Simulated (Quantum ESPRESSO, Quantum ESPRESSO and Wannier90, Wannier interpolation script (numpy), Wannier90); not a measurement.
## Strain and the Hall conductivities of Al2Au

Aim: follow the Hall conductivities of Al2Au as the cell is strained.

Program: Quantum ESPRESSO and Wannier90. Level of theory: PBE, plane waves, spinors with spin–orbit coupling; Wannier interpolation. Results are calculated unless marked as measured.

## 1. The starting structure

It takes space group Fm-3m (No. 225, cubic). The conventional cell has a = 6.000 Å, b = 6.000 Å, c = 6.000 Å, α = 90.00°, β = 90.00°, γ = 90.00°. Nearest to Al lie 4 Au at 2.60 Å. Nearest to Au lie 8 Al at 2.60 Å. Farther neighbours are not listed.

The cell is taken from the Crystallography Open Database. 

## 2. Self-consistent run, Quantum ESPRESSO

Without spin–orbit coupling the spin Hall conductivity of a non-magnetic crystal vanishes, so the run uses two-component states. It also sets the energy scale for the windows of the Wannier step.

scf.in

```
&control
  calculation = 'scf', prefix = 'w', outdir = './tmp', pseudo_dir = './pseudo'
/
&system
  ibrav = 0, nat = 3, ntyp = 2
  ecutwfc = 65
  occupations = 'smearing', smearing = 'fd', degauss = 0.003675
  nbnd = 45
  noncolin = .true., lspinorb = .true.
/
&electrons
  conv_thr = 1e-09, mixing_beta = 0.4, mixing_mode = 'plain', electron_maxstep = 100
/
CELL_PARAMETERS angstrom
 0.00000000 3.00000000 3.00000000
 3.00000000 0.00000000 3.00000000
 3.00000000 3.00000000 0.00000000
ATOMIC_SPECIES
 Al 1.0 Al.upf
 Au 1.0 Au.upf
ATOMIC_POSITIONS crystal
 Al 0.25000000 0.25000000 0.25000000
 Al 0.75000000 0.75000000 0.75000000
 Au 0.00000000 0.00000000 0.00000000
K_POINTS automatic
 6 6 6 0 0 0
```

Run with:

```console
$ OMP_NUM_THREADS=1 mpirun -n 8 pw.x -nk 8 -in scf.in > scf.out
```

Output:

```text
[excerpt: banner, timings and solver notes left out]
Program PWSCF v.7.5 starts
     bravais-lattice index     =            0
     lattice parameter (alat)  =       8.0174  a.u.
     unit-cell volume          =     364.4101 (a.u.)^3
     number of atoms/cell      =            3
     number of atomic types    =            2
     number of electrons       =        25.00
     number of Kohn-Sham states=           45
[...]
Called by electrons:
     Called by c_bands:
     Called by *egterg:
     Called by h_psi:
                                        0.00s GPU  (      77 calls)
     General routines
     Parallel routines
=------------------------------------------------------------------------------=
   JOB DONE.
=------------------------------------------------------------------------------=
=------------------------------------------------------------------------------=
   JOB DONE.
=------------------------------------------------------------------------------=
[key lines of the parts left out:]
!    total energy              =    -304.78210606 Ry
the Fermi energy is    11.3074 ev
convergence has been achieved in   9 iterations
```

It took 13 s on 8 MPI ranks of Arm Neoverse V2, shared host.

Read from the output:

| Quantity | Value |
| --- | --- |
| Fermi energy | 11.31 eV |

The run, held to time reversal, converged; its Fermi energy lies at 11.31 eV on this program's zero.

## 3. Non-self-consistent run

This interface needs every point of a uniform mesh, without symmetry, and many empty states for the outer window.

nscf.in

```
&control
  calculation = 'nscf', prefix = 'w', outdir = './tmp', pseudo_dir = './pseudo', verbosity = 'low'
/
&system
  ibrav = 0, nat = 3, ntyp = 2
  ecutwfc = 65
  occupations = 'smearing', smearing = 'fd', degauss = 0.003675
  nbnd = 78
  noncolin = .true., lspinorb = .true.
  nosym = .true., noinv = .true.
/
&electrons
  conv_thr = 1e-09, mixing_beta = 0.4, mixing_mode = 'plain', electron_maxstep = 100, diago_full_acc = .true.
/
CELL_PARAMETERS angstrom
 0.00000000 3.00000000 3.00000000
 3.00000000 0.00000000 3.00000000
 3.00000000 3.00000000 0.00000000
ATOMIC_SPECIES
 Al 1.0 Al.upf
 Au 1.0 Au.upf
ATOMIC_POSITIONS crystal
 Al 0.25000000 0.25000000 0.25000000
 Al 0.75000000 0.75000000 0.75000000
 Au 0.00000000 0.00000000 0.00000000
K_POINTS crystal
64
 0.0000000000 0.0000000000 0.0000000000 0.01562500
 0.0000000000 0.0000000000 0.2500000000 0.01562500
 0.0000000000 0.0000000000 0.5000000000 0.01562500
 ... (the rest of the uniform mesh)
```

Run with:

```console
$ OMP_NUM_THREADS=1 mpirun -n 8 pw.x -nk 8 -in nscf.in > nscf.out
```

Output:

```text
[excerpt: banner, timings and solver notes left out]
[banner, memory and clock lines left out]
     bravais-lattice index     =            0
     lattice parameter (alat)  =       8.0174  a.u.
     unit-cell volume          =     364.4101 (a.u.)^3
     number of atoms/cell      =            3
     number of atomic types    =            2
     number of electrons       =        25.00
     number of Kohn-Sham states=           78
     kinetic-energy cutoff     =      65.0000  Ry
     charge density cutoff     =     260.0000  Ry
[...]
22.0043  22.0043  22.1372  22.1372  22.7339  22.7339  25.0465  25.0465
    27.0987  27.0987  27.2943  27.2943  27.5918  27.5918  32.6200  32.6200
    32.7142  32.7142  32.7336  32.7336  33.7172  33.7172  33.7668  33.7668
    35.0204  35.0204  35.7546  35.7546  35.9271  35.9271  37.3797  37.3797
    37.4062  37.4062  37.5511  37.5511  40.0723  40.0723
     the Fermi energy is    11.6051 ev
     (compare with:    11.3074 eV, computed in scf)
     XML data file, pseudopotentials, collected wavefunctions
                                        0.00s GPU  (     520 calls)
                                        0.00s GPU  (     520 calls)
```

Run time: 1.7 min. Hardware: 8 MPI ranks.

## 4. Overlaps, projections and spin matrices

Overlaps between neighbouring points give spreads and the position operator; the spin matrices serve the spin current.

pw2wan.in

```
&inputpp
  outdir = './tmp', prefix = 'w', seedname = 'w'
  write_mmn = .true., write_amn = .true., write_spn = .true., spn_formatted = .true.
/
```

Run with:

```console
$ OMP_NUM_THREADS=1 mpirun -n 8 pw2wannier90.x -in pw2wan.in > pw2wannier90.out
```

Output:

```text
[excerpt: banner, timings and solver notes left out]
[banner, memory and clock lines left out]
     Reading nscf_save data
     ./tmp/w.save/
     IMPORTANT: XC functional enforced from input :
     Exchange-correlation= PBE
                           (   1   4   3   4   0   0   0)
     Any further DFT definition will be discarded
     Please, verify this is what you really want
     Reading collected, re-writing distributed wavefunctions
      Spin CASE ( non-collinear )
  Wannier mode is: standalone
  -----------------
  *** Reading nnkp
  -----------------
[...]
0.353553    0.353553    0.353553  1  1  1    1.000000
[... cut ...]
  *** Compute  A projections
  Number of local k points =       64
  AMN calculated
  ---------------
  *** Compute  M
  ---------------
  Number of local k points =       64
  MMN calculated
  ------------------
  *** Compute  Spin
  ------------------
  Number of local k points =       64
  SPIN calculated
  *** Orbital terms are not computed
  *** SHC terms are not computed
  ----------------
  *** Write bands
  ----------------
  *** Plot info is not printed
  *** Parity info is not printed
  ------------
  *** Stop pp
  ------------
     Internal routines:
     Internal routines:
```

Elapsed: 19 s, on 8 MPI ranks.

## 5. Wannier90

Wannier90 first disentangles the subspace, then fixes the gauge.

w.win

```
num_wann = 34
num_bands = 70
exclude_bands = 1-8
dis_win_max = 38.72
dis_froz_max = 14.31
dis_num_iter = 200
dis_conv_tol = 1e-7
dis_mix_ratio = 0.8
num_iter = 200
conv_tol = 1e-6
conv_window = 4
num_print_cycles = 50
guiding_centres = true
spinors = true
spn_formatted = true
write_u_matrices = true
begin projections
f=0.250000,0.250000,0.250000:s;p
f=0.750000,0.750000,0.750000:s;p
f=0.000000,0.000000,0.000000:s;p;d
end projections
begin unit_cell_cart
ang
 0.00000000 3.00000000 3.00000000
 3.00000000 0.00000000 3.00000000
 3.00000000 3.00000000 0.00000000
end unit_cell_cart
begin atoms_frac
Al 0.25000000 0.25000000 0.25000000
Al 0.75000000 0.75000000 0.75000000
Au 0.00000000 0.00000000 0.00000000
end atoms_frac
mp_grid = 4 4 4
begin kpoints
 0.0000000000 0.0000000000 0.0000000000
 0.0000000000 0.0000000000 0.2500000000
 0.0000000000 0.0000000000 0.5000000000
 ... (the rest of the uniform mesh)
end kpoints
```

Run with:

```console
$ OMP_NUM_THREADS=1 mpirun -n 8 wannier90.x w > wannier90.out
```

Output:

```text
[excerpt: banners, tables of k-points and intermediate centres left out]
                                    SYSTEM
                                    ------
                              Lattice Vectors (Ang)
                    a_1     0.000000   3.000000   3.000000
                    a_2     3.000000   0.000000   3.000000
                    a_3     3.000000   3.000000   0.000000
                   Unit Cell Volume:      54.00000  (Ang^3)
                        Reciprocal-Space Vectors (Ang^-1)
                    b_1    -1.047198   1.047198   1.047198
[...]
 All done: wannier90 exiting
```

Numbers from this step:

| Quantity | Value |
| --- | --- |
| gauge-invariant spread | 32.49 Å² |
| diagonal spread | 0.02885 Å² |
| off-diagonal spread | 26.11 Å² |
| total spread | 58.62 Å² |

Interpolated by postw90 (geninterp) along a path through the zone, the model misses the run's bands near the Fermi energy by 61 meV r.m.s. (186 meV at most).

## 6. Berry-phase sums

Now the model is summed over the zone. Several meshes show the convergence; the finer ones use the symmetry of the state to skip equivalent points.

A script takes Wannier90's subspace and gauge as they are, with no iterations of its own, and reads the exact spin matrices. Pairs of states closer than 0.02 eV are damped in the spin and orbital sums (the key broadening serves the optics alone). Meshes are rounded to multiples of the Wannier mesh, and the results are averaged over the point group, which imposes its zeros and equalities. The key l_leaves_out drops the listed p shells from the orbital operator. 

berry.in

```
seed = w
model = wannier90
reduce_mesh = true
fermi_energy = 11.30742
temperature = 300
threads = 8
electrons = 17
meshes = 28 28 28  60 60 60  92 92 92
outer_window = 0.53 38.72
frozen_window = 0.53 14.31
l_leaves_out = 6  # p shells of the metals
broadening = 0.05
```

Run with:

```console
$ python berry.py berry.in
```

Output:

```text
Wannier interpolation of Berry-phase quantities

 bands 70, functions 34, k-points 64 (4 4 4), neighbours 8
 states in the outer window: 64 to 68; frozen: 16 to 22
 subspace: Omega_I = 32.4850 A^2 [...]; least singular value of the projections 1.99e-01; [...]; share on the trial orbitals 0.8664
 total spread 58.6206 A^2
   n      centre (A)                     spread (A^2)
   1    1.5000    1.5000    1.5000     1.7753
   2    1.5000    1.5000    1.5000     1.7753
   3    1.5000    1.5000    1.5000     2.0045
   4    1.5000    1.5000    1.5000     2.0045
   5    1.5000    1.5000    1.5000     2.0045
   6    1.5000    1.5000    1.5000     2.0045
[...]
sums are averaged over 96 operations of the point group (48 with time reversal)
 Fermi level of the model for 17 electrons at 300 K: 11.2200 eV (-87 meV from the typed one)
 model ready after 3 s

 anomalous Hall conductivity at the Fermi level (S/cm)
   mesh            T = 0: yz          zx          xy    |  T: yz          zx          xy       seconds   points summed
   28   28   28          0.0         0.0         0.0  |         0.0         0.0         0.0       7.9     21952
   60   60   60          0.0         0.0         0.0  |         0.0         0.0         0.0       3.0      7680
   92   92   92          0.0         0.0         0.0  |         0.0         0.0         0.0       7.9     23296
 mesh 28 28 28: spin Hall z:xy x:yz y:zx     528.2     528.2     528.2; orbital     -80.6     -80.6     -80.6; Nernst   0.000   0.000   0.000
 mesh 60 60 60: spin Hall z:xy x:yz y:zx     527.8     527.8     527.8; orbital     -81.4     -81.4     -81.4; Nernst   0.000   0.000   0.000
 mesh 92 92 92: spin Hall z:xy x:yz y:zx     526.2     526.2     526.2; orbital     -80.4     -80.4     -80.4; Nernst   0.000   0.000   0.000
 largest part removed by the averaging on the shifted mesh 28 28 28 (noise of model and mesh): ahc 0, shc 2, ohc 4

 at the Fermi level, T = 300 K: states below 17.000, density of states 0.870 /eV a cell
[...]
plasma energies xx yy zz (eV):    7.138    7.138    7.138
[...]
spin Hall conductivity ((hbar/e) S/cm); rows current, columns field
   x         0.0        0.0        0.0
             0.0        0.0      526.2
             0.0     -526.2        0.0
   y         0.0        0.0     -526.2
             0.0        0.0        0.0
           526.2        0.0        0.0
   z         0.0      526.2        0.0
          -526.2        0.0        0.0
             0.0        0.0        0.0
 orbital (atom-centred) Hall conductivity ((hbar/e) S/cm); rows current, columns field
   x         0.0        0.0        0.0
             0.0        0.0      -80.4
             0.0       80.4        0.0
   y         0.0        0.0       80.4
             0.0        0.0        0.0
           -80.4        0.0        0.0
   z         0.0      -80.4        0.0
            80.4        0.0        0.0
             0.0        0.0        0.0
[...]
done after 22 s
```

Elapsed: 22 s, on 8 threads; peak memory 0.39 GiB; 2.7 min of CPU time.

The model misses the run's bands near the Fermi energy by more than 50 meV r.m.s. or 400 meV, so its sums are not taken as properties.

Read from the output:

| Property | Result |
| --- | --- |
| least singular value of the projections | 0.1993 |
| miss along the path near the Fermi energy, r.m.s. | 0.0607 eV |
| miss along the path near the Fermi energy, largest | 0.1864 eV |

## 7. The state with spin–orbit coupling, Quantum ESPRESSO

The cell is changed (axial strain -0.030, counted from the unstrained cell), and the chain is run anew.

The cell differs from the one that the last finished run ended in (a 4.243 → 4.213 Å, b 4.243 → 4.213 Å, c 4.243 → 4.308 Å, α 60.0 → 59.3°, β 60.0 → 59.3°, γ 60.0 → 61.5°).

scf.in: that of step 2 with these lines changed.

```diff
@@ -14,5 +14,5 @@
 CELL_PARAMETERS angstrom
- 0.00000000 3.00000000 3.00000000
- 3.00000000 0.00000000 3.00000000
- 3.00000000 3.00000000 0.00000000
+ 0.00000000 3.04603850 2.91000000
+ 3.04603850 0.00000000 2.91000000
+ 3.04603850 3.04603850 0.00000000
 ATOMIC_SPECIES
```

Run with:

```console
$ OMP_NUM_THREADS=1 mpirun -n 8 pw.x -nk 8 -in scf.in > scf.out
```

Output:

```text
[excerpt: banner, timings and solver notes left out]
[banner, memory and clock lines left out]
     bravais-lattice index     =            0
     lattice parameter (alat)  =       7.9608  a.u.
     unit-cell volume          =     364.4101 (a.u.)^3
     number of atoms/cell      =            3
     number of atomic types    =            2
     number of electrons       =        25.00
     number of Kohn-Sham states=           45
[...]
The total energy is F=E-TS. E is the sum of the following terms:
     one-electron contribution =    -170.94866785 Ry
     hartree contribution      =      92.31168070 Ry
     xc contribution           =     -55.00536351 Ry
     ewald contribution        =    -171.13805608 Ry
     convergence has been achieved in   9 iterations
     XML data file, charge density, pseudopotentials, collected wavefunctions
                                        0.00s GPU  (     146 calls)
                                        0.00s GPU  (     146 calls)
[key lines of the parts left out:]
!    total energy              =    -304.78107369 Ry
the Fermi energy is    11.3081 ev
```

It took 26 s on 8 MPI ranks; 3.5 min of CPU time.

Read from the output:

- Fermi energy: 11.31 eV

The run, held to time reversal, converged; its Fermi energy lies at 11.31 eV on this program's zero.

## 8. Subspace and localisation

Wannier90 is run for this member, with up to 200 localisation steps.

w.win: that of step 5 with these lines changed.

```diff
@@ -3,3 +3,3 @@
 exclude_bands = 1-8
-dis_win_max = 38.72
+dis_win_max = 38.85
 dis_froz_max = 14.31
@@ -23,5 +23,5 @@
 ang
- 0.00000000 3.00000000 3.00000000
- 3.00000000 0.00000000 3.00000000
- 3.00000000 3.00000000 0.00000000
+ 0.00000000 3.04603850 2.91000000
+ 3.04603850 0.00000000 2.91000000
+ 3.04603850 3.04603850 0.00000000
 end unit_cell_cart
```

Run with:

```console
$ OMP_NUM_THREADS=1 mpirun -n 8 wannier90.x w > wannier90.out
```

Output:

```text
[excerpt: banners, tables of k-points and intermediate centres left out]
                                    SYSTEM
                                    ------
                              Lattice Vectors (Ang)
                    a_1     0.000000   3.046038   2.910000
                    a_2     3.046038   0.000000   2.910000
                    a_3     3.046038   3.046038   0.000000
                   Unit Cell Volume:      54.00000  (Ang^3)
                        Reciprocal-Space Vectors (Ang^-1)
                    b_1    -1.031370   1.031370   1.079585
[...]
 All done: wannier90 exiting
```

This step gave:

```yaml
gauge_invariant_spread: 32.46 Å²
diagonal_spread: 0.02878 Å²
off_diagonal_spread: 26.09 Å²
total_spread: 58.58 Å²
```

Interpolated by postw90 (geninterp) along a path through the zone, the model misses the run's bands near the Fermi energy by 46 meV r.m.s. (123 meV at most).

[end of part 1 of 2]

[Logs and program files are shortened in this print: banners, set-up blocks, solver, clock and traceback lines can be left out without a mark of their own.]

[Logs are printed without paths, hosts, clocks, repeated set-up lines and the standing remarks that a program may print on its own settings, such as how far it seeks lower states.]

[Hosts, paths, dates, database ids (printed as entryN), source tags and the programs' standing remarks are cut or masked in the printed files.]

[Where a cell is said to come from a database of computed structures, the database is the Materials Project.]

[Lattice constants of own cells that a recipe calls measured were typed without a cited source.]
